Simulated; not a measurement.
# Zr3N4 (R-3m): the dielectric response by several routes, part 2 of 2

Aim: the electronic dielectric constant of Zr3N4 (R-3m) by perturbation theory, a sum over states and the RPA step of G0W0.

Linear response on LDA, plane waves, PAW. Known limits of the many-body steps: not at the basis limit; no spin-orbit coupling.

So far. Step 2 (Response to a homogeneous field): One over ε∞ averages 0.09, well under the quarter of exact exchange in PBE0, which by this rule of thumb may open the gap too far. Step 3 (Independent-particle spectrum): The sum gives ε∞ = 12.17 and 10.16 without local fields.

### Step 3. Independent-particle spectrum (continued)

Level of this step: independent-particle optics on LDA, plane waves, PAW; PAW set soft_1.

Independent particles, no local fields, Gaussian width 0.2 eV. The ε₁ by photon energy:

| photon energy (eV) | xx=yy | zz |
| --- | --- | --- |
| 0.0 | 12.1 | 10.1 |
| 0.5 | 12.3 | 10.3 |
| 1.0 | 13.2 | 10.8 |
| 1.5 | 14.2 | 12.0 |
| 2.0 | 15.9 | 14.1 |
| 2.5 | 17.7 | 15.3 |
| 3.0 | 15.9 | 8.70 |
| 3.5 | 11.8 | 10.4 |
| 4.0 | 9.45 | 8.38 |
| 4.5 | 4.35 | 6.35 |
| 5.0 | 3.44 | 6.39 |
| 5.5 | 3.87 | 5.89 |
| 6.0 | 2.64 | 2.74 |
| 6.5 | 2.40 | 1.05 |
| 7.0 | 1.73 | 0.536 |
| 7.5 | -0.930 | -0.823 |
| 8.0 | -3.35 | -3.07 |
| 8.5 | -4.08 | -2.27 |
| 9.0 | -4.57 | -1.51 |
| 9.5 | -3.86 | -2.64 |
| 10.0 | -2.73 | -2.90 |
| 10.5 | -2.23 | -2.04 |
| 11.0 | -1.72 | -1.24 |
| 11.5 | -1.81 | -0.684 |
| 12.0 | -1.26 | -0.12 |
| 12.5 | -0.732 | 0.103 |
| 13.0 | -0.382 | 0.0712 |
| 13.5 | -0.362 | 0.319 |
| 14.0 | 0.0981 | 0.908 |
| 14.5 | 0.105 | 1.05 |
| 15.0 | 0.221 | 1.54 |
| 15.5 | -0.0170 | 1.22 |
| 16.0 | -0.252 | 0.626 |
| 16.5 | -0.314 | 0.488 |
| 17.0 | -0.284 | -0.127 |
| 17.5 | -0.0596 | -0.259 |
| 18.0 | 0.106 | -0.00891 |
| 18.5 | 0.234 | 0.0628 |
| 19.0 | 0.305 | 0.228 |
| 19.5 | 0.216 | -0.0501 |
| 20.0 | 0.0591 | -0.0675 |
| 20.5 | 0.0394 | 0.0642 |
| 21.0 | 0.150 | 0.249 |
| 21.5 | 0.234 | 0.268 |
| 22.0 | 0.205 | 0.405 |
| 22.5 | 0.320 | 0.469 |
| 23.0 | 0.412 | 0.458 |
| 23.5 | 0.475 | 0.514 |
| 24.0 | 0.514 | 0.460 |
| 24.5 | 0.598 | 0.595 |
| 25.0 | 0.449 | 0.658 |

### Step 4. RPA screening from the G0W0 run

G0W0 replaces the xc potential by the self-energy, built once from these orbitals. Only a window of levels is corrected, while the sums run over the empty bands that the input names. This step takes PAW set soft_1 files.

This step: G0W0 on LDA, plane waves, PAW; PAW set soft_1.

Input file input.yaml:

```yaml
crystal:
  lattice:
    - [1.7177219876, 0.9917272519, 8.4506936434]
    - [-1.7177219876, 0.9917272519, 8.4506936434]
    - [0.0, -1.9834545038, 8.4506936434]
  atoms:
    - { symbol: Zr, position: [0.22195289, 0.22195289, 0.22195289] }
    - { symbol: Zr, position: [0.77804711, 0.77804711, 0.77804711] }
    - { symbol: Zr, position: [0.0, 0.0, 0.0] }
    - { symbol: "N", position: [0.62178125, 0.62178125, 0.62178125] }
    - { symbol: "N", position: [0.86793999, 0.86793999, 0.86793999] }
    - { symbol: "N", position: [0.13206001, 0.13206001, 0.13206001] }
    - { symbol: "N", position: [0.37821875, 0.37821875, 0.37821875] }
kpoints:
  mp_grid: { grid: [6, 6, 6] }
hamiltonian:
  xc: lda
  pseudopotentials: { kind: paw, paw: { folder: soft_1 }, xc_functional: pbe }
scf:
  occupations: { method: fixed }
gw:
  n_empty_bands: 684
  ecut_chi: 230.0
  qp_bands: [v2, c2]
  qp_kpoints: band_edges
  screening: { model: contour_deformation }
```

Started as:

```bash
dft run input.yaml --threads 4 --pin off --max-ram 138240MiB --backend cuda --events-out ev --progress --plain --runs-dir out --devices 1 --max-vram 26GiB
```

Numbers of over 12 decimals in the logs are rounded to 6 here.

The log of the run:

```text
GPUs: using 1 of 1 available (devices: 1).
[...]
GPU FFT provider: cuFFT
GPU libraries: cuBLAS 13.8.2, cuFFT 12.4.0, cuSOLVER 12.3.4
Crystal: 7 atoms, lattice volume = 86.375 Å³
Basis set: ecut = 420 eV, 1709 PW (Γ)
Bands: 35, of which v1, the nominal top of the filled ones, is band 28 counted from 1 (27 counted from 0)
Symmetry: 12 space group operations
[...]
k-points: 32 of 216
[...]
1    30     15.8878   -11.4737    -5.1990   -17.2994  0.7640    16.5217    16.5145  root
[...]
31    27     12.8837   -20.4588     2.3141   -17.8749  0.7406    12.6128    12.6139  root
    31    28     13.2460   -20.3373     2.1190   -18.0095  0.7407    13.0366    13.0373  root
    31    29     15.3027   -10.7932    -5.3485   -16.8051  0.7731    15.9737    15.9660  root
    31    30     15.3027   -10.7932    -5.3485   -16.8051  0.7731    15.9737    15.9660  root
[key lines of the parts left out:]
SCF converged after 9 iterations
Free energy (F): -13739.629998 eV
Fermi energy:    13.959209 eV
```

The job ended after 5.4 min (1 × NVIDIA H100 80GB HBM3 (shared by 3 runs) with 4 threads of AMD EPYC 7R13 (Zen 3), shared host; peak memory 4.1 GiB).

This step gave:

```yaml
bands_summed: 712
rpa_eps_infinity_on_this_mesh_eigenvalues: 9.492, 11.78, 11.78
plane_waves_in_the_screening_matrix: 699
g0w0_gap_on_the_mesh: 1.725 eV
k_of_the_valence_top: 0, 0, 0
k_of_the_conduction_bottom: 0, -0.5, -0.5
starting_gap_on_the_mesh: 1.038 eV
least_direct_g0w0_gap_on_the_computed_points: 1.931 eV
```

The gap on the mesh goes from 1.04 eV to 1.73 eV, a correction of +0.69 eV. Between the two edge states, bare exchange in place of the xc potential would open the gap by 7.33 eV, and correlation takes back 6.64 eV.

Mean over the mesh in bins of 0.25 1/Å. Static inverse dielectric function, diagonal against length of q+G:

| length of q+G (Å⁻¹) | static inverse dielectric function, diagonal |
| --- | --- |
| 0.12 | 0.108 |
| 0.35 | 0.116 |
| 0.53 | 0.146 |
| 0.76 | 0.192 |
| 1.01 | 0.252 |
| 1.27 | 0.323 |
| 1.51 | 0.392 |
| 1.76 | 0.461 |
| 2.00 | 0.524 |
| 2.25 | 0.585 |
| 2.50 | 0.640 |
| 2.76 | 0.686 |
| 3.00 | 0.726 |
| 3.25 | 0.759 |
| 3.50 | 0.788 |
| 3.75 | 0.814 |
| 4.01 | 0.837 |
| 4.25 | 0.857 |
| 4.50 | 0.875 |
| 4.75 | 0.891 |
| 5.00 | 0.906 |
| 5.25 | 0.919 |
| 5.51 | 0.930 |
| 5.75 | 0.940 |
| 6.00 | 0.948 |
| 6.25 | 0.956 |
| 6.50 | 0.963 |
| 6.75 | 0.969 |
| 7.00 | 0.974 |
| 7.25 | 0.978 |
| 7.50 | 0.982 |
| 7.70 | 0.984 |

### Step 5. The values together

Times are wall times on 1 × NVIDIA H100 80GB HBM3 (shared by 3 runs) with 4 threads of AMD EPYC 7R13 (Zen 3), shared host, good to a factor of about two.

| method | mesh | ε∞, low | middle | high | mean | time |
| --- | --- | --- | --- | --- | --- | --- |
| perturbation theory (local fields and xc kernel) | 8×8×8 (response on 1000 points) | 9.77 | 11.72 | 11.72 | 11.07 | 68 s |
| sum over states (no local fields) | 8×8×8 | 10.16 | 12.17 | 12.17 | 11.50 | 34 s |
| RPA with local fields, on the GW mesh | 6×6×6 | 9.49 | 11.78 | 11.78 | 11.02 | 5.4 min |

### Step 6. What came out

| Item | Value |
| --- | --- |
| perturbation theory (local fields and xc kernel) | 9.77, 11.72, 11.72 |
| sum over states (no local fields) | 10.16, 12.17, 12.17 |
| RPA with local fields, on the GW mesh | 9.49, 11.78, 11.78 |

**Reading.** Mean Born effective charge: Zr1 5.05, Zr3 6.01, N4 -4.12, N5 -3.94 e. The ε₂ (xx=yy) has its highest peak at 4.1 eV. The most distinct maxima of the loss function (xx=yy) lie at 13.8, 17.6 and 22.1 eV, the highest at 22.1 eV. The sum without local fields gives 11.50 in the mean against 11.07 by perturbation theory; local fields lower ε∞ and the xc kernel gives part of it back, though the sum also carries the error of its own mesh. The RPA values on the 6×6×6 mesh average 1.00 times those of perturbation theory (means 11.02 and 11.07, which can hide unlike anisotropies). Without the xc kernel RPA should lie a little lower; here the means agree. LDA usually puts the gap too low, which tends to raise ε∞. Ions are clamped, so the lattice part of the static constant is not in these numbers.

[Paths, hosts, dates, memory and timing lines, banners, echoed tables and standing remarks are left out of the program output.]

[Logs are printed without paths, hosts, clocks, repeated set-up lines and the standing remarks that a program may print on its own settings, such as how far it seeks lower states.]

[Runs of the session that timed out or met a known fault of the program may be left out.]

[Cells called generated may have been cut or substituted from an entry of the Crystallography Open Database or the Materials Project.]

[Hosts, paths, dates, database ids (printed as entryN), source tags and the programs' standing remarks are cut or masked in the printed files.]
